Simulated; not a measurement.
# The complex Zn_Al-H in AlP (F-43m) at charge 0

Wanted: the geometry of Zn_Al-H at charge 0 in AlP (F-43m), and the states that it brings. We take a cell of 64 host atoms with 1 Zn put on a site of the host and 1 H added.

Calculated with an electronic-structure code; plane-wave PAW DFT, PBE; relaxation and single points of a defect supercell.

## 1. Starting point

The cell holds 65 atoms: 31 Al, 32 P, 1 Zn and 1 H. Cell: a = 11.014 Å, b = 11.014 Å, c = 11.014 Å, α = 90.0°, β = 90.0°, γ = 90.0°. It derives from AlP (space group F-43m). Nearest the centre at fractional (0.500, 0.500, 0.500): Zn57 at 0.00 Å, H65 at 0.94 Å, P46 at 2.38 Å, P8 at 2.38 Å, P53 at 2.38 Å, P31 at 2.38 Å, Al19 at 3.89 Å, Al27 at 3.89 Å.

Known beforehand: the electronic dielectric constant, 8.12, and the static one, 10.38, from a response run on this crystal (DFPT, PBE) at that run's own cell.

The cell's shortest repeat is 11.0 Å.

## 2. Geometry, PBE

Random displacements of about 0.05 Å break the site symmetry at the start, so that the relaxation can reach a distorted minimum if there is one. Forces are taken at the zone centre alone.

q0.relax_smeared/input.yaml

```yaml
crystal:
  lattice:
    - [11.01445076, 0.0, 0.0]
    - [0.0, 0.0, -11.01445076]
    - [0.0, 11.01445076, 0.0]
  atoms:
    - { symbol: Al, position: [0.0, 0.0, 0.0] }
    - { symbol: Al, position: [0.0, 0.25, 0.25] }
    - { symbol: Al, position: [0.25, 0.0, 0.25] }
    - { symbol: Al, position: [0.25, 0.25, 0.0] }
    - { symbol: P, position: [0.125, 0.125, 0.375] }
    - { symbol: P, position: [0.125, 0.375, 0.125] }
    - { symbol: P, position: [0.375, 0.125, 0.125] }
    - { symbol: P, position: [0.375, 0.375, 0.375] }
    - { symbol: Al, position: [0.0, 0.0, 0.5] }
    - { symbol: Al, position: [0.0, 0.25, 0.75] }
    - { symbol: Al, position: [0.25, 0.0, 0.75] }
    - { symbol: Al, position: [0.25, 0.25, 0.5] }
    - { symbol: P, position: [0.125, 0.125, 0.875] }
    - { symbol: P, position: [0.125, 0.375, 0.625] }
    - { symbol: P, position: [0.375, 0.125, 0.625] }
    - { symbol: P, position: [0.375, 0.375, 0.875] }
    - { symbol: Al, position: [0.0, 0.5, 0.0] }
    - { symbol: Al, position: [0.0, 0.75, 0.25] }
    - { symbol: Al, position: [0.25, 0.5, 0.25] }
    - { symbol: Al, position: [0.25, 0.75, 0.0] }
    - { symbol: P, position: [0.125, 0.625, 0.375] }
    - { symbol: P, position: [0.125, 0.875, 0.125] }
    - { symbol: P, position: [0.375, 0.625, 0.125] }
    - { symbol: P, position: [0.375, 0.875, 0.375] }
    - { symbol: Al, position: [0.0, 0.5, 0.5] }
    - { symbol: Al, position: [0.0, 0.75, 0.75] }
    - { symbol: Al, position: [0.25, 0.5, 0.75] }
    - { symbol: Al, position: [0.25, 0.75, 0.5] }
    - { symbol: P, position: [0.125, 0.625, 0.875] }
    - { symbol: P, position: [0.125, 0.875, 0.625] }
    - { symbol: P, position: [0.375, 0.625, 0.625] }
    - { symbol: P, position: [0.375, 0.875, 0.875] }
    - { symbol: Al, position: [0.5, 0.0, 0.0] }
    - { symbol: Al, position: [0.5, 0.25, 0.25] }
    - { symbol: Al, position: [0.75, 0.0, 0.25] }
    - { symbol: Al, position: [0.75, 0.25, 0.0] }
    - { symbol: P, position: [0.625, 0.125, 0.375] }
    - { symbol: P, position: [0.625, 0.375, 0.125] }
    - { symbol: P, position: [0.875, 0.125, 0.125] }
    - { symbol: P, position: [0.875, 0.375, 0.375] }
    - { symbol: Al, position: [0.5, 0.0, 0.5] }
    - { symbol: Al, position: [0.5, 0.25, 0.75] }
    - { symbol: Al, position: [0.75, 0.0, 0.75] }
    - { symbol: Al, position: [0.75, 0.25, 0.5] }
    - { symbol: P, position: [0.625, 0.125, 0.875] }
    - { symbol: P, position: [0.625, 0.375, 0.625] }
    - { symbol: P, position: [0.875, 0.125, 0.625] }
    - { symbol: P, position: [0.875, 0.375, 0.875] }
    - { symbol: Al, position: [0.5, 0.5, 0.0] }
    - { symbol: Al, position: [0.5, 0.75, 0.25] }
    - { symbol: Al, position: [0.75, 0.5, 0.25] }
    - { symbol: Al, position: [0.75, 0.75, 0.0] }
    - { symbol: P, position: [0.625, 0.625, 0.375] }
    - { symbol: P, position: [0.625, 0.875, 0.125] }
    - { symbol: P, position: [0.875, 0.625, 0.125] }
    - { symbol: P, position: [0.875, 0.875, 0.375] }
    - { symbol: Zn, position: [0.5, 0.5, 0.5] }
    - { symbol: Al, position: [0.5, 0.75, 0.75] }
    - { symbol: Al, position: [0.75, 0.5, 0.75] }
    - { symbol: Al, position: [0.75, 0.75, 0.5] }
    - { symbol: P, position: [0.625, 0.625, 0.875] }
    - { symbol: P, position: [0.625, 0.875, 0.625] }
    - { symbol: P, position: [0.875, 0.625, 0.625] }
    - { symbol: P, position: [0.875, 0.875, 0.875] }
    - { symbol: H, position: [0.450467, 0.450467, 0.450467] }
  host:
    repeats: [2, 2, 2]
    atoms:
      - { symbol: Al, position: [0.0, 0.0, 0.0] }
      - { symbol: Al, position: [0.0, 0.5, 0.5] }
      # ... 6 more atoms of the perfect host
basis:
  ecutwfc: 420
  xc_grid: 2
hamiltonian:
  xc: pbe
kpoints:
  mp_grid: { grid: [1, 1, 1] }
scf:
  occupations: { method: fermi_dirac, width: 0.01 }
  max_iter: 80
output:
  forces: true
  charged_corrections:
    epsilon: 8.12
    static_epsilon: 10.38
    defect_position: [0.5, 0.5, 0.5]
relax:
  f_tol: 0.01
  max_steps: 80
  random_displacement: { amplitude: 0.05, seed: 4876 }
checkpoint:
  write: "../q0.relax_smeared.run"
  compress: false
  write_wavefunctions: true
  write_every: 100000
```

The run is started by

```
$ dft run input.yaml --threads 4 --pin off --max-ram 7536MiB --backend cpu --events-out ev --progress --plain --runs-dir out
```

Numbers of over 12 decimals in the logs are rounded to 6 here.

Log:

```text
[... repeated set-up lines and file paths are left out, and long positions are rounded to six places ...]
Engine: dft, aarch64-unknown-linux-gnu
Pseudopotentials: kind: paw
Pseudopotential: Al, paw, valence charge 3, recommended cutoff 420 eV (normal), Al.paw
Pseudopotential: P, paw, valence charge 5, recommended cutoff 420 eV (normal), P.paw
Pseudopotential: Zn, paw, valence charge 12, recommended cutoff 420 eV (normal), Zn.paw
Pseudopotential: H, paw, valence charge 1, recommended cutoff 420 eV (normal), H.paw
Functional definition: PBE
  parameter kappa = 0.804
  parameter beta = 0.066725
  exchange = pbe_x(kappa = kappa, mu = beta*pi^2/3)
  correlation = pbe_c(beta = beta)
Crystal: 65 atoms, lattice volume = 1336.253 Å³
Basis set: ecut = 420 eV, 26001 PW (Γ), exchange–correlation on 150×150×150 points (8 copies of the dense FFT grid, shifted against one another)
Bands: 198, of which v1, the nominal top of the filled ones, is band 133 counted from 1 (132 counted from 0)
Symmetry: 1 space group operations
k-points: 1
Non-local potential: Al, projectors of the file, l = 0: 2, l = 1: 2, l = 2: 1
Non-local potential: P, projectors of the file, l = 0: 2, l = 1: 2, l = 2: 2
Non-local potential: Zn, projectors of the file, l = 0: 2, l = 1: 2, l = 2: 3, l = 3: 1
Non-local potential: H, projectors of the file, l = 0: 2, l = 1: 1
PAW form: soft (Blöchl's): semilocal exchange-correlation on the pseudo side does not see the compensation charge
PAW one-centre angular grid: Al, 110 points (default); XC on 64 Gauss nodes
PAW one-centre angular grid: P, 110 points (default); XC on 64 Gauss nodes
PAW one-centre angular grid: Zn, 590 points (default); XC on 64 Gauss nodes
PAW one-centre angular grid: H, 110 points (default); XC on 64 Gauss nodes
Initial density: superposition of atomic densities (neutral atoms: chi_scale 0, normalization atom), corrected by the library's trained network
Initial wavefunctions: pseudopotential atomic-orbital guess
Functional: x = pbe(κ = 0.804, μ = 0.219515), c = pbe(β = 0.066725)
SCF iter   1: F=—  HF=-44206.942068 eV  |F-HF|=—  |Δ(HF+E_count)|=         —  Δρ=3.79e-3  dr2=6.71e-1  ethr=1.77e-3  ⟨swp⟩=8.0  Hψ=1075  notcnv=0  defer=46
preconditioner: auto → Resta (q_TF=auto, 2.085 Å⁻¹)  ε∞=4.7  [insulator: Δε(μ)=1.488 eV  Ē_g=8.629 eV  σ=0.010 eV  W_gap=1.00  n_scr=202 (ndim 8)  ℏωp=16.6 eV  f_vac=0.000  D(μ)=0.00/eV (n_scr^D=0)  ε∞_Penn≈4.7]
SCF iter   2: F=—  HF=-44206.804232 eV  |F-HF|=—  |Δ(HF+E_count)|=   1.38e-1  Δρ=1.71e-3  dr2=1.03e-1  ethr=2.52e-4  ⟨swp⟩=4.0  Hψ=370  notcnv=0  defer=60
SCF iter   3: F=—  HF=-44206.780186 eV  |F-HF|=—  |Δ(HF+E_count)|=   2.40e-2  Δρ=9.39e-4  dr2=1.17e-2  ethr=3.86e-5  ⟨swp⟩=4.0  Hψ=279  notcnv=0  defer=61
SCF iter   4: F=—  HF=-44206.779056 eV  |F-HF|=—  |Δ(HF+E_count)|=   1.13e-3  Δρ=6.81e-4  dr2=4.99e-3  ethr=4.38e-6  ⟨swp⟩=3.0  Hψ=465  notcnv=0  defer=61
SCF iter   5: F=—  HF=-44206.776732 eV  |F-HF|=—  |Δ(HF+E_count)|=   2.32e-3  Δρ=1.20e-4  dr2=2.63e-4  ethr=1.88e-6  ⟨swp⟩=3.0  Hψ=374  notcnv=0  defer=61
SCF iter   6: F=—  HF=-44206.776221 eV  |F-HF|=—  |Δ(HF+E_count)|=   5.11e-4  Δρ=3.17e-5  dr2=1.91e-5  ethr=9.88e-8  ⟨swp⟩=2.0  Hψ=358  notcnv=0  defer=61
SCF iter   7: F=-44206.776229 eV  HF=-44206.776228 eV  |F-HF|=6.25e-7  |Δ(HF+E_count)|=   7.62e-6  Δρ=8.26e-6  dr2=1.47e-6  ethr=9.40e-10  ⟨swp⟩=5.0  Hψ=672  notcnv=0
SCF 1 converged in 7 iterations: F = -44206.776229 eV  dr2 = 1.47e-6
  greatest PAW one-centre occupation: 0.985 electrons in one spin orbital (limit 2), on the Zn atom at site 56 (counted from 0), in its partial waves of l = 2
relax step   1: F+E_penalty+E_count = -44206.77622893 eV  Δ(F+E_penalty+E_count) = +0.000e0 eV  max|allowed force component| = 2.026e1 eV/Å  Δτ_max = 0.0000 Å  (7 SCF iters, dr2 threshold 2.50e-6 eV, accepted)
[... the SCF cycles and remarks between the steps are left out from here to the last step ...]
relax step   2: F+E_penalty+E_count = -44212.31114704 eV  Δ(F+E_penalty+E_count) = -5.535e0 eV  max|allowed force component| = 7.905e0 eV/Å  Δτ_max = 0.1943 Å  (6 SCF iters, dr2 threshold 1.00e-4 eV, accepted)
relax step   3: F+E_penalty+E_count = -44214.00971137 eV  Δ(F+E_penalty+E_count) = -1.699e0 eV  max|allowed force component| = 4.185e0 eV/Å  Δτ_max = 0.2000 Å  (5 SCF iters, dr2 threshold 1.00e-4 eV, accepted)
relax step   4: F+E_penalty+E_count = -44214.70348126 eV  Δ(F+E_penalty+E_count) = -6.938e-1 eV  max|allowed force component| = 1.747e0 eV/Å  Δτ_max = 0.1969 Å  (5 SCF iters, dr2 threshold 1.00e-4 eV, accepted)
relax step   5: F+E_penalty+E_count = -44215.03604215 eV  Δ(F+E_penalty+E_count) = -3.326e-1 eV  max|allowed force component| = 4.645e-1 eV/Å  Δτ_max = 0.2000 Å  (5 SCF iters, dr2 threshold 1.00e-4 eV, accepted)
relax step   6: F+E_penalty+E_count = -44215.14027769 eV  Δ(F+E_penalty+E_count) = -1.042e-1 eV  max|allowed force component| = 3.207e-1 eV/Å  Δτ_max = 0.2000 Å  (6 SCF iters, dr2 threshold 1.53e-5 eV, accepted)
relax step   7: F+E_penalty+E_count = -44215.15945463 eV  Δ(F+E_penalty+E_count) = -1.918e-2 eV  max|allowed force component| = 1.667e-1 eV/Å  Δτ_max = 0.2000 Å  (6 SCF iters, dr2 threshold 7.27e-6 eV, accepted)
relax step   8: F+E_penalty+E_count = -44215.17290627 eV  Δ(F+E_penalty+E_count) = -1.345e-2 eV  max|allowed force component| = 1.791e-2 eV/Å  Δτ_max = 0.0965 Å  (5 SCF iters, dr2 threshold 7.51e-6 eV, accepted)
relax step   9: F+E_penalty+E_count = -44215.17366091 eV  Δ(F+E_penalty+E_count) = -7.546e-4 eV  max|allowed force component| = 3.907e-3 eV/Å  Δτ_max = 0.0350 Å  (6 SCF iters, accepted)
SCF iter   1: F=—  HF=-44215.174318 eV  |F-HF|=—  |Δ(HF+E_count)|=         —  Δρ=1.76e-4  dr2=2.23e-4  ethr=8.35e-7  ⟨swp⟩=6.0  Hψ=553  notcnv=0  defer=61
SCF iter   2: F=—  HF=-44215.174302 eV  |F-HF|=—  |Δ(HF+E_count)|=   1.60e-5  Δρ=9.46e-5  dr2=6.26e-5  ethr=8.40e-8  ⟨swp⟩=2.0  Hψ=326  notcnv=0  defer=61
SCF iter   3: F=—  HF=-44215.173696 eV  |F-HF|=—  |Δ(HF+E_count)|=   6.05e-4  Δρ=7.10e-6  dr2=5.80e-7  ethr=2.35e-8  ⟨swp⟩=2.0  Hψ=270  notcnv=0  defer=61
SCF iter   4: F=—  HF=-44215.173696 eV  |F-HF|=—  |Δ(HF+E_count)|=   1.94e-7  Δρ=6.50e-6  dr2=3.64e-7  ethr=3.76e-11  ⟨swp⟩=6.0  Hψ=770  notcnv=0
SCF iter   5: F=-44215.173696 eV  HF=-44215.173696 eV  |F-HF|=6.19e-9  |Δ(HF+E_count)|=   1.63e-7  Δρ=1.61e-6  dr2=3.44e-8  ethr=3.76e-11  ⟨swp⟩=3.0  Hψ=687  notcnv=0
SCF 10 converged in 5 iterations: F = -44215.173696 eV  dr2 = 3.44e-8
relax step  10: F+E_penalty+E_count = -44215.17369631 eV  Δ(F+E_penalty+E_count) = -3.539e-5 eV  max|allowed force component| = 2.349e-3 eV/Å  Δτ_max = 0.0124 Å  (5 SCF iters, accepted)
NSCF: frozen V_eff on 1 k-points
the band table was solved once a step of the walk had ended and its energy, with any forces and stress, was formed, with the checks that follow a solve (1169 applications of the Hamiltonian). They found nothing against the state; [...]
SCF converged after 5 iterations
Free energy (F): -44215.173696 eV
Harris-Foulkes:  -44215.173696 eV  (|F-HF|=6.19e-9)
Internal energy: -44215.173696 eV  (E = F + TS)
E sigma→0 (E₀):  -44215.173696 eV
Fermi energy:    5.647397 eV
--- Per-component energies (eV) ---
  E_band       = 108.153665
  E_kinetic    = 3120.732848
  E_local      = -5344.907544  (includes V_loc(G=0)·N_el)
  E_nonlocal   = 2023.622304
  E_hartree    = 1986.095564
  E_xc         = -3352.900526
  E_vxc        = -2912.796806  (∫ρ·V_xc dr)
  E_paw        = -34537.277309  (= ΣΔE_a)
  E_vpaw       = -750.681407  (= ΣTr[D̂ρ^β])
  E_aug_tail   = -0.001557  (compensation charges beyond the density's cutoff)
  E_ewald      = -8110.537475
  E_smearing   = -0.000000  (= −TS)
  E_closure    = 0.000000  (closes the sum)
  Σ components = -44215.173696   (vs F -44215.173696, Δ=0.00e0)
--- Forces (eV/Å), atoms counted from 1 ---
  atom   1  Al    -0.00015130    -0.00019625     0.00069501
  atom   2  Al     0.00058841    -0.00013782    -0.00058446
  [... 5 atoms left out ...]
  atom   8  P      0.00023286     0.00051937    -0.00070087
  [... 10 atoms left out ...]
  atom  19  Al    -0.00025152    -0.00024646     0.00063977
  [... 7 atoms left out ...]
  atom  27  Al    -0.00003156    -0.00021200     0.00018328
  [... 3 atoms left out ...]
  atom  31  P     -0.00029662    -0.00010444    -0.00014001
  [... 10 atoms left out ...]
  atom  42  Al     0.00040555    -0.00014762     0.00000822
  [... 1 atom left out ...]
  atom  44  Al    -0.00021401     0.00039538    -0.00003824
  [... 1 atom left out ...]
  atom  46  P     -0.00032694    -0.00032301    -0.00059106
  [... 6 atoms left out ...]
  atom  53  P     -0.00037447    -0.00009031    -0.00010348
  [... 3 atoms left out ...]
  atom  57  Zn    -0.00012866    -0.00056375     0.00234869
  [... 7 atoms left out ...]
  atom  65  H     -0.00080406    -0.00063301     0.00060309
  max |Σ_I F_I| component: 1.33e-5 eV/Å
--- Band table (eV) ---
  k-point 0: bands = ["-6.5486", "-6.0007", "-5.6528", "-5.6527", [... 190 left out ...] "10.8021", "10.8332", "10.8332", "10.8530"]
--- Relaxed structure (10 steps of the walk, 10 accepted, 0 SCFs on fresh bases) ---
  F+E_penalty+E_count = -44215.17369631 eV   max|allowed force component| = 2.349e-3 eV/Å
  atoms:
    - { symbol: Al, position: [-0.000563, -0.000424, 7.132486652251438e-6] }
    - { symbol: Al, position: [-0.001772, 0.249529, 0.249958] }
    [... 5 atoms left out ...]
    - { symbol: P, position: [0.355857, 0.355953, 0.356414] }
    [... 10 atoms left out ...]
    - { symbol: Al, position: [0.243154, 0.502828, 0.243720] }
    [... 7 atoms left out ...]
    - { symbol: Al, position: [0.250740, 0.500761, 0.751282] }
    [... 3 atoms left out ...]
    - { symbol: P, position: [0.372030, 0.629128, 0.629562] }
    [... 10 atoms left out ...]
    - { symbol: Al, position: [0.500623, 0.250889, 0.751272] }
    [... 1 atom left out ...]
    - { symbol: Al, position: [0.750695, 0.250890, 0.501190] }
    [... 1 atom left out ...]
    - { symbol: P, position: [0.628968, 0.372195, 0.629540] }
    [... 6 atoms left out ...]
    - { symbol: P, position: [0.628989, 0.629126, 0.372610] }
    [... 3 atoms left out ...]
    - { symbol: Zn, position: [0.532837, 0.533039, 0.533423] }
    [... 7 atoms left out ...]
    - { symbol: H, position: [0.430416, 0.430300, 0.430894] }
```

The job ended after 57 s (4 threads of Arm Neoverse V1, shared host; peak memory 1.1 GiB; 3.6 min of CPU time).

Step by step:

| step | energy less that of the first step (eV) | largest force component (eV/Å) |
| --- | --- | --- |
| 1 | 0.0000 | 20.2647 |
| 2 | -5.5349 | 7.9048 |
| 3 | -7.2335 | 4.1847 |
| 4 | -7.9273 | 1.7466 |
| 5 | -8.2598 | 0.4645 |
| 6 | -8.3640 | 0.3207 |
| 7 | -8.3832 | 0.1667 |
| 8 | -8.3967 | 0.0179 |
| 9 | -8.3974 | 0.0039 |
| 10 | -8.3975 | 0.0023 |

The atoms that moved most (Å, from the sites as typed, ahead of the random displacement, the mean shift of all atoms taken out):

| atom | dx | dy | dz | length |
| --- | --- | --- | --- | --- |
| Zn57 | 0.366 | 0.366 | -0.367 | 0.634 |
| H65 | -0.217 | -0.218 | 0.219 | 0.377 |
| P8 | -0.207 | -0.207 | 0.207 | 0.358 |
| Al34 | 0.034 | -0.072 | 0.072 | 0.107 |
| Al12 | -0.071 | 0.034 | 0.072 | 0.107 |
| Al19 | -0.071 | -0.071 | -0.034 | 0.106 |
| P31 | -0.028 | 0.048 | -0.048 | 0.074 |
| P53 | 0.048 | -0.028 | -0.048 | 0.074 |

The largest force component ends at 0.0023 eV/Å, within the tolerance of 0.01 eV/Å. The energy fell by 8.40 eV, counted from the randomly displaced start.

The atoms nearest to the centre after the run:

| atom | distance (Å) |
| --- | --- |
| Zn57 | 0.631 |
| H65 | 1.325 |
| P53 | 2.452 |
| P46 | 2.457 |
| P31 | 2.459 |
| P8 | 2.746 |
| Al51 | 3.889 |
| Al50 | 3.891 |
| Al44 | 3.893 |
| Al28 | 3.895 |
| Al42 | 3.897 |
| Al27 | 3.898 |
| Al60 | 3.921 |
| Al59 | 3.924 |
| Al58 | 3.925 |

Neighbours of the added atoms: H65: P8 1.42, Zn57 1.96, Al34 3.02 Å.

[end of part 1 of 2]

[Logs are printed without paths, hosts, clocks, repeated set-up lines and the standing remarks that a program may print on its own settings, such as how far it seeks lower states.]

[Hosts, paths, dates, database ids (printed as entryN), source tags and the programs' standing remarks are cut or masked in the printed files.]

[A defect's name tells the site on which it was built; relaxed atoms can leave that site.]

[For some hosts the program warned that the k-mesh of the response run may be too coarse for force constants and the static dielectric constant; such warnings are not shown here.]
